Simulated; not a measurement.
## V_N (site 1) in Si3N4 (P6_3/m), charge +3

One charge state (+3) of a vacancy in Si3N4 (P6_3/m), run in a cell of 126 host atoms with 1 N taken out.

Program: an electronic-structure code. Level of theory: plane-wave PAW DFT, PBEsol; relaxation and single points of a defect supercell at fixed charge in a uniform background. Results are calculated unless marked as measured.

### 1. Set-up

The cell holds 125 atoms: 54 Si and 71 N. Its edges and angles: a = 13.206 Å, b = 13.206 Å, c = 8.731 Å, α = 90.0°, β = 90.0°, γ = 120.0°. It derives from Si3N4 (space group P6_3/m). Nearest the centre at fractional (0.576, 0.453, 0.583): Si100 at 1.74 Å, Si59 at 1.74 Å, Si56 at 1.74 Å, N62 at 2.78 Å, N122 at 2.82 Å, N81 at 2.82 Å, N115 at 2.82 Å, N74 at 2.82 Å. The cell carries charge +3.

Screening for the image-charge correction: ε∞ = (4.29, 4.29, 4.37), ε0 = (8.29, 8.29, 8.25), from a response run on this crystal (DFPT, PBEsol) at that run's own cell.

The cell's shortest repeat is 8.7 Å.

### 2. Geometry, PBEsol

Each atom starts 0.05 Å or so off its site in a random direction: a symmetric start keeps its symmetry, and would miss off-centre moves and Jahn–Teller distortions. Forces are taken at one point at (¼, ¼, ¼). The cell holds 3 electrons fewer than the neutral one, with a uniform background that keeps it neutral on the whole.

A first try with fixed occupations did not converge (80 cycles in all, 72 s). This run has a Fermi–Dirac width of 0.01 eV.

Contents of qp3.relax_smeared/input.yaml:

```yaml
crystal:
  lattice:
    - [11.43668588, 6.60297367, 0.0]
    - [-11.43668588, 6.60297367, 0.0]
    - [0.0, 0.0, 8.73076733]
  atoms:
    - { symbol: Si, position: [0.01950046, 0.80655545, 0.25] }
    - { symbol: Si, position: [0.3528338, 0.47322211, 0.25] }
    - { symbol: Si, position: [0.68616713, 0.13988878, 0.25] }
    - { symbol: Si, position: [0.21294502, 0.01950046, 0.08333333] }
    - { symbol: Si, position: [0.54627835, 0.68616713, 0.08333333] }
    - { symbol: Si, position: [0.87961168, 0.3528338, 0.08333333] }
    - { symbol: Si, position: [0.13988878, 0.45372165, 0.08333333] }
    - { symbol: Si, position: [0.47322211, 0.12038832, 0.08333333] }
    - { symbol: Si, position: [0.80655545, 0.78705498, 0.08333333] }
    - { symbol: Si, position: [0.19344455, 0.21294502, 0.25] }
    - { symbol: Si, position: [0.52677789, 0.87961168, 0.25] }
    - { symbol: Si, position: [0.86011122, 0.54627835, 0.25] }
    - { symbol: Si, position: [0.12038832, 0.6471662, 0.25] }
    - { symbol: Si, position: [0.45372165, 0.31383287, 0.25] }
    - { symbol: Si, position: [0.78705498, 0.98049954, 0.25] }
    - { symbol: Si, position: [0.31383287, 0.86011122, 0.08333333] }
    - { symbol: Si, position: [0.6471662, 0.52677789, 0.08333333] }
    - { symbol: Si, position: [0.98049954, 0.19344455, 0.08333333] }
    - { symbol: "N", position: [0.0, 0.66666667, 0.25] }
    - { symbol: "N", position: [0.33333333, 0.33333333, 0.25] }
    - { symbol: "N", position: [0.66666667, 0.0, 0.25] }
    - { symbol: "N", position: [0.0, 0.33333333, 0.08333333] }
    - { symbol: "N", position: [0.33333333, 0.0, 0.08333333] }
    - { symbol: "N", position: [0.66666667, 0.66666667, 0.08333333] }
    - { symbol: "N", position: [0.21345843, 0.45653274, 0.25] }
    - { symbol: "N", position: [0.54679176, 0.12319941, 0.25] }
    - { symbol: "N", position: [0.8801251, 0.78986608, 0.25] }
    - { symbol: "N", position: [0.09025902, 0.8801251, 0.08333333] }
    - { symbol: "N", position: [0.42359235, 0.54679176, 0.08333333] }
    - { symbol: "N", position: [0.75692569, 0.21345843, 0.08333333] }
    - { symbol: "N", position: [0.12319941, 0.57640765, 0.08333333] }
    - { symbol: "N", position: [0.45653274, 0.24307431, 0.08333333] }
    - { symbol: "N", position: [0.78986608, 0.90974098, 0.08333333] }
    - { symbol: "N", position: [0.21013392, 0.09025902, 0.25] }
    - { symbol: "N", position: [0.54346726, 0.75692569, 0.25] }
    - { symbol: "N", position: [0.87680059, 0.42359235, 0.25] }
    - { symbol: "N", position: [0.1198749, 0.21013392, 0.08333333] }
    - { symbol: "N", position: [0.45320824, 0.87680059, 0.08333333] }
    - { symbol: "N", position: [0.78654157, 0.54346726, 0.08333333] }
    - { symbol: "N", position: [0.24307431, 0.78654157, 0.25] }
    - { symbol: "N", position: [0.57640765, 0.45320824, 0.25] }
    - { symbol: "N", position: [0.90974098, 0.1198749, 0.25] }
    - { symbol: Si, position: [0.01950046, 0.80655545, 0.58333333] }
    - { symbol: Si, position: [0.3528338, 0.47322211, 0.58333333] }
    - { symbol: Si, position: [0.68616713, 0.13988878, 0.58333333] }
    - { symbol: Si, position: [0.21294502, 0.01950046, 0.41666667] }
    - { symbol: Si, position: [0.54627835, 0.68616713, 0.41666667] }
    - { symbol: Si, position: [0.87961168, 0.3528338, 0.41666667] }
    - { symbol: Si, position: [0.13988878, 0.45372165, 0.41666667] }
    - { symbol: Si, position: [0.47322211, 0.12038832, 0.41666667] }
    - { symbol: Si, position: [0.80655545, 0.78705498, 0.41666667] }
    - { symbol: Si, position: [0.19344455, 0.21294502, 0.58333333] }
    - { symbol: Si, position: [0.52677789, 0.87961168, 0.58333333] }
    - { symbol: Si, position: [0.86011122, 0.54627835, 0.58333333] }
    - { symbol: Si, position: [0.12038832, 0.6471662, 0.58333333] }
    - { symbol: Si, position: [0.45372165, 0.31383287, 0.58333333] }
    - { symbol: Si, position: [0.78705498, 0.98049954, 0.58333333] }
    - { symbol: Si, position: [0.31383287, 0.86011122, 0.41666667] }
    - { symbol: Si, position: [0.6471662, 0.52677789, 0.41666667] }
    - { symbol: Si, position: [0.98049954, 0.19344455, 0.41666667] }
    - { symbol: "N", position: [0.0, 0.66666667, 0.58333333] }
    - { symbol: "N", position: [0.33333333, 0.33333333, 0.58333333] }
    - { symbol: "N", position: [0.66666667, 0.0, 0.58333333] }
    - { symbol: "N", position: [0.0, 0.33333333, 0.41666667] }
    - { symbol: "N", position: [0.33333333, 0.0, 0.41666667] }
    - { symbol: "N", position: [0.66666667, 0.66666667, 0.41666667] }
    - { symbol: "N", position: [0.21345843, 0.45653274, 0.58333333] }
    - { symbol: "N", position: [0.54679176, 0.12319941, 0.58333333] }
    - { symbol: "N", position: [0.8801251, 0.78986608, 0.58333333] }
    - { symbol: "N", position: [0.09025902, 0.8801251, 0.41666667] }
    - { symbol: "N", position: [0.42359235, 0.54679176, 0.41666667] }
    - { symbol: "N", position: [0.75692569, 0.21345843, 0.41666667] }
    - { symbol: "N", position: [0.12319941, 0.57640765, 0.41666667] }
    - { symbol: "N", position: [0.45653274, 0.24307431, 0.41666667] }
    - { symbol: "N", position: [0.78986608, 0.90974098, 0.41666667] }
    - { symbol: "N", position: [0.21013392, 0.09025902, 0.58333333] }
    - { symbol: "N", position: [0.54346726, 0.75692569, 0.58333333] }
    - { symbol: "N", position: [0.87680059, 0.42359235, 0.58333333] }
    - { symbol: "N", position: [0.1198749, 0.21013392, 0.41666667] }
    - { symbol: "N", position: [0.45320824, 0.87680059, 0.41666667] }
    - { symbol: "N", position: [0.78654157, 0.54346726, 0.41666667] }
    - { symbol: "N", position: [0.24307431, 0.78654157, 0.58333333] }
    - { symbol: "N", position: [0.90974098, 0.1198749, 0.58333333] }
    - { symbol: Si, position: [0.01950046, 0.80655545, 0.91666667] }
    - { symbol: Si, position: [0.3528338, 0.47322211, 0.91666667] }
    - { symbol: Si, position: [0.68616713, 0.13988878, 0.91666667] }
    - { symbol: Si, position: [0.21294502, 0.01950046, 0.75] }
    - { symbol: Si, position: [0.54627835, 0.68616713, 0.75] }
    - { symbol: Si, position: [0.87961168, 0.3528338, 0.75] }
    - { symbol: Si, position: [0.13988878, 0.45372165, 0.75] }
    - { symbol: Si, position: [0.47322211, 0.12038832, 0.75] }
    - { symbol: Si, position: [0.80655545, 0.78705498, 0.75] }
    - { symbol: Si, position: [0.19344455, 0.21294502, 0.91666667] }
    - { symbol: Si, position: [0.52677789, 0.87961168, 0.91666667] }
    - { symbol: Si, position: [0.86011122, 0.54627835, 0.91666667] }
    - { symbol: Si, position: [0.12038832, 0.6471662, 0.91666667] }
    - { symbol: Si, position: [0.45372165, 0.31383287, 0.91666667] }
    - { symbol: Si, position: [0.78705498, 0.98049954, 0.91666667] }
    - { symbol: Si, position: [0.31383287, 0.86011122, 0.75] }
    - { symbol: Si, position: [0.6471662, 0.52677789, 0.75] }
    - { symbol: Si, position: [0.98049954, 0.19344455, 0.75] }
    - { symbol: "N", position: [0.0, 0.66666667, 0.91666667] }
    - { symbol: "N", position: [0.33333333, 0.33333333, 0.91666667] }
    - { symbol: "N", position: [0.66666667, 0.0, 0.91666667] }
    - { symbol: "N", position: [0.0, 0.33333333, 0.75] }
    - { symbol: "N", position: [0.33333333, 0.0, 0.75] }
    - { symbol: "N", position: [0.66666667, 0.66666667, 0.75] }
    - { symbol: "N", position: [0.21345843, 0.45653274, 0.91666667] }
    - { symbol: "N", position: [0.54679176, 0.12319941, 0.91666667] }
    - { symbol: "N", position: [0.8801251, 0.78986608, 0.91666667] }
    - { symbol: "N", position: [0.09025902, 0.8801251, 0.75] }
    - { symbol: "N", position: [0.42359235, 0.54679176, 0.75] }
    - { symbol: "N", position: [0.75692569, 0.21345843, 0.75] }
    - { symbol: "N", position: [0.12319941, 0.57640765, 0.75] }
    - { symbol: "N", position: [0.45653274, 0.24307431, 0.75] }
    - { symbol: "N", position: [0.78986608, 0.90974098, 0.75] }
    - { symbol: "N", position: [0.21013392, 0.09025902, 0.91666667] }
    - { symbol: "N", position: [0.54346726, 0.75692569, 0.91666667] }
    - { symbol: "N", position: [0.87680059, 0.42359235, 0.91666667] }
    - { symbol: "N", position: [0.1198749, 0.21013392, 0.75] }
    - { symbol: "N", position: [0.45320824, 0.87680059, 0.75] }
    - { symbol: "N", position: [0.78654157, 0.54346726, 0.75] }
    - { symbol: "N", position: [0.24307431, 0.78654157, 0.91666667] }
    - { symbol: "N", position: [0.57640765, 0.45320824, 0.91666667] }
    - { symbol: "N", position: [0.90974098, 0.1198749, 0.91666667] }
  host:
    repeats: [1, 1, 3]
    atoms:
      - { symbol: Si, position: [0.01950046, 0.80655545, 0.75] }
      - { symbol: Si, position: [0.3528338, 0.47322211, 0.75] }
      # ... 40 more atoms of the perfect host
total_charge: 3
basis:
  ecutwfc: 420
  xc_grid: 2
hamiltonian:
  xc: pbesol
  pseudopotentials: { kind: paw, paw: { folder: soft_1 }, xc_functional: pbe }
kpoints:
  mp_grid: { grid: [1, 1, 1], shift: [0.25, 0.25, 0.25] }
scf:
  occupations: { method: fermi_dirac, width: 0.01 }
  max_iter: 80
output:
  forces: true
  charged_corrections:
    epsilon: [4.29, 4.29, 4.37]
    static_epsilon: [8.29, 8.29, 8.25]
    defect_position: [0.576408, 0.453208, 0.583333]
relax:
  f_tol: 0.02
  max_steps: 80
  random_displacement: { amplitude: 0.05, seed: 1798 }
checkpoint:
  write: "../qp3.relax_smeared.run"
  compress: false
  write_wavefunctions: true
  write_every: 100000
```

On the command line:

```bash
> dft run input.yaml --threads 8 --pin off --max-ram 22609MiB --backend cpu --events-out ev --progress --plain --runs-dir out
```

Numbers of over 12 decimals in the logs are rounded to 6 here.

The program printed:

```text
[... repeated set-up lines and file paths are left out, and long positions are rounded to six places ...]
Engine: dft, aarch64-unknown-linux-gnu
Pseudopotentials: kind: paw
Pseudopotential: Si, paw, valence charge 4, recommended cutoff 420 eV (normal), soft_1/Si.paw
Pseudopotential: N, paw, valence charge 5, recommended cutoff 420 eV (normal), soft_1/N.paw
Functional definition: PBEsol
  exchange = pbesol_x
  correlation = pbesol_c
Crystal: 125 atoms, lattice volume = 1318.628 Å³
Basis set: ecut = 420 eV, 25805 PW (Γ), exchange–correlation on 180×180×120 points (8 copies of the dense FFT grid, shifted against one another)
Bands: 409, of which v1, the nominal top of the filled ones, is band 284 counted from 1 (283 counted from 0)
Symmetry: 1 space group operations
k-points: 1
Non-local potential: Si, projectors of the file, l = 0: 2, l = 1: 2, l = 2: 1
Non-local potential: N, projectors of the file, l = 0: 2, l = 1: 2, l = 2: 1
PAW form: soft (Blöchl's): semilocal exchange-correlation on the pseudo side does not see the compensation charge
PAW frozen core: Si, regenerated for the run's functional, and the local potential with it (the file was generated under x = pbe(κ = 0.804, μ = 0.219515), c = pbe(β = 0.066725))
PAW frozen core: N, regenerated for the run's functional, and the local potential with it (the file was generated under x = pbe(κ = 0.804, μ = 0.219515), c = pbe(β = 0.066725))
PAW one-centre angular grid: Si, 110 points (default); XC on 64 Gauss nodes
PAW one-centre angular grid: N, 110 points (default); XC on 64 Gauss nodes
Initial density: superposition of atomic densities (chi_scale 0.1, normalization cell, long waves kept (reshape's long-wave potential 0.18 eV rms))
Initial wavefunctions: pseudopotential atomic-orbital guess
Functional: x = pbesol(κ = 0.804, μ = 0.123457), c = pbesol(β = 0.046)
SCF iter   1: F=—  HF=-60703.118646 eV  |F-HF|=—  |Δ(HF+E_count)|=         —  Δρ=1.53e-1  dr2=3.44e2  ethr=3.10e-3  ⟨swp⟩=6.0  Hψ=1690  notcnv=0  defer=105
preconditioner: auto → Resta (q_TF=auto, 2.371 Å⁻¹)  ε∞=3.6  [insulator: Δε(μ)=0.488 eV  Ē_g=15.232 eV  σ=0.010 eV  W_gap=1.00  n_scr=282 (ndim 8)  ℏωp=24.4 eV  f_vac=0.009  D(μ)=0.00/eV (n_scr^D=0)  ε∞_Penn≈3.6]
SCF iter   2: F=—  HF=-60611.628089 eV  |F-HF|=—  |Δ(HF+E_count)|=    9.15e1  Δρ=5.52e-2  dr2=3.94e1  ethr=3.10e-3  ⟨swp⟩=5.0  Hψ=985  notcnv=0  defer=118
SCF iter   3: F=—  HF=-60601.637256 eV  |F-HF|=—  |Δ(HF+E_count)|=    9.99e0  Δρ=2.00e-2  dr2=4.22e0  ethr=3.10e-3  ⟨swp⟩=4.0  Hψ=587  notcnv=0  defer=118
SCF iter   4: F=—  HF=-60601.096294 eV  |F-HF|=—  |Δ(HF+E_count)|=   5.41e-1  Δρ=7.38e-3  dr2=1.00e0  ethr=7.44e-4  ⟨swp⟩=2.0  Hψ=477  notcnv=0  defer=118
SCF iter   5: F=—  HF=-60601.077641 eV  |F-HF|=—  |Δ(HF+E_count)|=   1.87e-2  Δρ=1.96e-3  dr2=5.69e-2  ethr=1.77e-4  ⟨swp⟩=1.0  Hψ=291  notcnv=0  defer=118
SCF iter   6: F=—  HF=-60601.099350 eV  |F-HF|=—  |Δ(HF+E_count)|=   2.17e-2  Δρ=7.58e-4  dr2=1.15e-2  ethr=1.00e-5  ⟨swp⟩=5.0  Hψ=588  notcnv=0  defer=118
SCF iter   7: F=—  HF=-60601.106724 eV  |F-HF|=—  |Δ(HF+E_count)|=   7.37e-3  Δρ=2.90e-4  dr2=2.46e-3  ethr=2.03e-6  ⟨swp⟩=2.0  Hψ=460  notcnv=0  defer=118
SCF iter   8: F=—  HF=-60601.107156 eV  |F-HF|=—  |Δ(HF+E_count)|=   4.32e-4  Δρ=9.36e-5  dr2=2.07e-4  ethr=4.33e-7  ⟨swp⟩=2.0  Hψ=548  notcnv=0  defer=118
SCF iter   9: F=—  HF=-60601.107306 eV  |F-HF|=—  |Δ(HF+E_count)|=   1.50e-4  Δρ=4.39e-5  dr2=2.58e-5  ethr=3.65e-8  ⟨swp⟩=2.0  Hψ=480  notcnv=0  defer=118
SCF iter  10: F=-60601.107302 eV  HF=-60601.107309 eV  |F-HF|=7.20e-6  |Δ(HF+E_count)|=   2.99e-6  Δρ=2.08e-5  dr2=8.96e-6  ethr=1.76e-9  ⟨swp⟩=4.0  Hψ=1194  notcnv=0
SCF 1 converged in 10 iterations: F = -60601.107302 eV  dr2 = 8.96e-6
  greatest PAW one-centre occupation: 0.796 electrons in one spin orbital (limit 2), on the N atom at site 80 (counted from 0), in its partial waves of l = 0
relax step   1: F+E_penalty+E_count = -60601.10730203 eV  Δ(F+E_penalty+E_count) = +0.000e0 eV  max|allowed force component| = 2.977e0 eV/Å  Δτ_max = 0.0000 Å  (10 SCF iters, dr2 threshold 1.00e-5 eV, accepted)
[... the SCF cycles and remarks between the steps are left out from here to the last step ...]
relax step   2: F+E_penalty+E_count = -60604.18120365 eV  Δ(F+E_penalty+E_count) = -3.074e0 eV  max|allowed force component| = 1.881e0 eV/Å  Δτ_max = 0.0403 Å  (9 SCF iters, dr2 threshold 1.00e-4 eV, accepted)
relax step   3: F+E_penalty+E_count = -60605.94364907 eV  Δ(F+E_penalty+E_count) = -1.762e0 eV  max|allowed force component| = 1.446e-1 eV/Å  Δτ_max = 0.0510 Å  (7 SCF iters, dr2 threshold 1.00e-4 eV, accepted)
relax step   4: F+E_penalty+E_count = -60605.93438772 eV  Δ(F+E_penalty+E_count) = +9.261e-3 eV  max|allowed force component| = 4.505e-1 eV/Å  Δτ_max = 0.0703 Å  (9 SCF iters, dr2 threshold 1.31e-6 eV, rejected (line search))
relax step   5: F+E_penalty+E_count = -60605.95685856 eV  Δ(F+E_penalty+E_count) = -1.321e-2 eV  max|allowed force component| = 2.858e-2 eV/Å  Δτ_max = 0.0141 Å  (9 SCF iters, accepted)
relax step   6: F+E_penalty+E_count = -60605.95556235 eV  Δ(F+E_penalty+E_count) = +1.296e-3 eV  max|allowed force component| = 2.270e-2 eV/Å  Δτ_max = 0.0085 Å  (8 SCF iters, rejected (line search))
SCF iter   1: F=—  HF=-60605.961153 eV  |F-HF|=—  |Δ(HF+E_count)|=         —  Δρ=9.05e-4  dr2=8.28e-3  ethr=1.66e-5  ⟨swp⟩=6.0  Hψ=1147  notcnv=0  defer=118
SCF iter   2: F=—  HF=-60605.958885 eV  |F-HF|=—  |Δ(HF+E_count)|=   2.27e-3  Δρ=3.20e-4  dr2=1.30e-3  ethr=1.46e-6  ⟨swp⟩=2.0  Hψ=684  notcnv=0  defer=118
SCF iter   3: F=—  HF=-60605.958276 eV  |F-HF|=—  |Δ(HF+E_count)|=   6.09e-4  Δρ=5.76e-5  dr2=5.81e-5  ethr=2.30e-7  ⟨swp⟩=2.0  Hψ=572  notcnv=0  defer=118
SCF iter   4: F=—  HF=-60605.957553 eV  |F-HF|=—  |Δ(HF+E_count)|=   7.23e-4  Δρ=2.13e-5  dr2=1.03e-5  ethr=1.02e-8  ⟨swp⟩=2.0  Hψ=504  notcnv=0  defer=118
SCF iter   5: F=—  HF=-60605.957552 eV  |F-HF|=—  |Δ(HF+E_count)|=   9.92e-7  Δρ=1.12e-5  dr2=3.19e-6  ethr=1.81e-9  ⟨swp⟩=2.0  Hψ=454  notcnv=0  defer=118
SCF iter   6: F=—  HF=-60605.957552 eV  |F-HF|=—  |Δ(HF+E_count)|=   4.34e-7  Δρ=3.20e-6  dr2=2.32e-7  ethr=5.62e-10  ⟨swp⟩=2.0  Hψ=468  notcnv=0  defer=118
SCF iter   7: F=-60605.957552 eV  HF=-60605.957552 eV  |F-HF|=4.44e-8  |Δ(HF+E_count)|=   1.05e-8  Δρ=1.40e-6  dr2=5.08e-8  ethr=1.76e-11  ⟨swp⟩=4.0  Hψ=1237  notcnv=0
SCF 7 converged in 7 iterations: F = -60605.957552 eV  dr2 = 5.08e-8
relax step   7: F+E_penalty+E_count = -60605.95755184 eV  Δ(F+E_penalty+E_count) = -6.933e-4 eV  max|allowed force component| = 7.537e-3 eV/Å  Δτ_max = 0.0042 Å  (7 SCF iters, accepted)
NSCF: frozen V_eff on 1 k-points
the band table was solved once a step of the walk had ended and its energy, with any forces and stress, was formed, with the checks that follow a solve (1894 applications of the Hamiltonian). They found nothing against the state; [...]
SCF converged after 7 iterations
Free energy (F): -60605.957552 eV
Harris-Foulkes:  -60605.957552 eV  (|F-HF|=4.44e-8)
Internal energy: -60605.942968 eV  (E = F + TS)
E sigma→0 (E₀):  -60605.950260 eV
Entropy (-TS):   -0.014584 eV (-0.117 meV/atom)
Fermi energy:    7.747950 eV
--- Per-component energies (eV) ---
  E_band       = 419.607635
  E_kinetic    = 11750.124199
  E_local      = -18253.793649  (includes V_loc(G=0)·N_el)
  E_nonlocal   = 3629.069383
  E_hartree    = 6436.108854
  E_xc         = -7276.392481
  E_vxc        = -8006.492167  (∫ρ·V_xc dr)
  E_paw        = -35665.960139  (= ΣΔE_a)
  E_vpaw       = -1571.580144  (= ΣTr[D̂ρ^β])
  E_aug_tail   = 0.063398  (compensation charges beyond the density's cutoff)
  E_ewald      = -21228.861827
  E_core_change = 3.699294  (= ΣΔE_core)
  E_smearing   = -0.014584  (= −TS)
  E_closure    = 0.000000  (closes the sum)
  E_deformation_potential = 48.584829  (in the stress; not in F)
  Σ components = -60605.957552   (vs F -60605.957552, Δ=0.00e0)
--- Forces (eV/Å), atoms counted from 1 ---
  atom   1  Si    -0.00194020     0.00016221    -0.00048915
  atom   2  Si     0.00111167     0.00020172    -0.00026490
  [... 53 atoms left out ...]
  atom  56  Si     0.00178254    -0.00739288     0.00130645
  [... 2 atoms left out ...]
  atom  59  Si     0.00093080     0.00004816     0.00753686
  [... 2 atoms left out ...]
  atom  62  N     -0.00400130     0.00606488     0.00048932
  [... 3 atoms left out ...]
  atom  66  N     -0.00013671    -0.00224095     0.00267467
  [... 7 atoms left out ...]
  atom  74  N     -0.00488389     0.00134528     0.00041539
  [... 6 atoms left out ...]
  atom  81  N      0.00071974     0.00151640     0.00081210
  [... 18 atoms left out ...]
  atom 100  Si    -0.00054783     0.00175187    -0.00373122
  [... 6 atoms left out ...]
  atom 107  N     -0.00012038    -0.00211453    -0.00206437
  [... 7 atoms left out ...]
  atom 115  N     -0.00394189     0.00150900     0.00107111
  [... 6 atoms left out ...]
  atom 122  N     -0.00000387    -0.00057515     0.00019507
  [... 3 atoms left out ...]
  max |Σ_I F_I| component: 2.16e-5 eV/Å
--- Charged-cell corrections in eV (Makov–Payne, q = +3.000 e, ε = [8.290, 8.290, 8.250]) ---
  F (periodic)     = -60605.957552  (uncorrected; the corrections below are reported, never added to it)
  E_corr1          = +1.964605  (monopole, q²α_M/2ε̄L, of the cell on which ε is isotropic)
  F Makov-Payne    = -60603.992946  (F + E_corr1; no measured alignment; for a localised charge, not one spread in a band: unchecked)
  no potential alignment in this run, which stands beside a crystal: run the host's input off dft write-host-input, and read the two finished runs by dft place-levels (neither reads a slab, a wire or a sheet, whose cell leaves a vacuum)
--- Band table (eV) ---
  k-point 0: bands = ["-9.8790", "-9.7100", "-9.6998", "-9.2519", [... 401 left out ...] "17.0273", "17.0485", "17.0794", "17.1041"]
--- Relaxed structure (7 steps of the walk, 5 accepted, 0 SCFs on fresh bases) ---
  F+E_penalty+E_count = -60605.95755184 eV   max|allowed force component| = 7.537e-3 eV/Å
  atoms:
    - { symbol: Si, position: [0.018596, 0.806716, 0.250346] }
    - { symbol: Si, position: [0.352901, 0.473299, 0.250034] }
    [... 53 atoms left out ...]
    - { symbol: Si, position: [0.449842, 0.309678, 0.583172] }
    [... 2 atoms left out ...]
    - { symbol: Si, position: [0.646186, 0.526818, 0.417839] }
    [... 2 atoms left out ...]
    - { symbol: N, position: [0.335871, 0.336360, 0.583249] }
    [... 3 atoms left out ...]
    - { symbol: N, position: [0.665181, 0.665709, 0.419102] }
    [... 7 atoms left out ...]
    - { symbol: N, position: [0.461276, 0.246410, 0.417619] }
    [... 6 atoms left out ...]
    - { symbol: N, position: [0.783355, 0.539865, 0.418750] }
    [... 18 atoms left out ...]
    - { symbol: Si, position: [0.646241, 0.526963, 0.748448] }
    [... 6 atoms left out ...]
    - { symbol: N, position: [0.665228, 0.665801, 0.747260] }
    [... 7 atoms left out ...]
    - { symbol: N, position: [0.461167, 0.246379, 0.748846] }
    [... 6 atoms left out ...]
    - { symbol: N, position: [0.783417, 0.539954, 0.747459] }
    [... 3 atoms left out ...]
```

Elapsed: 2.3 min, on 8 threads of Arm Neoverse V2, shared host; peak memory 3 GiB; 17 min of CPU time.

(Continued in part 2 of 2.)

[Logs are printed without paths, hosts, clocks, repeated set-up lines and the standing remarks that a program may print on its own settings, such as how far it seeks lower states.]

[Hosts, paths, dates, database ids (printed as entryN), source tags and the programs' standing remarks are cut or masked in the printed files.]

[A defect's name tells the site on which it was built; relaxed atoms can leave that site.]

[For some hosts the program warned that the k-mesh of the response run may be too coarse for force constants and the static dielectric constant; such warnings are not shown here.]
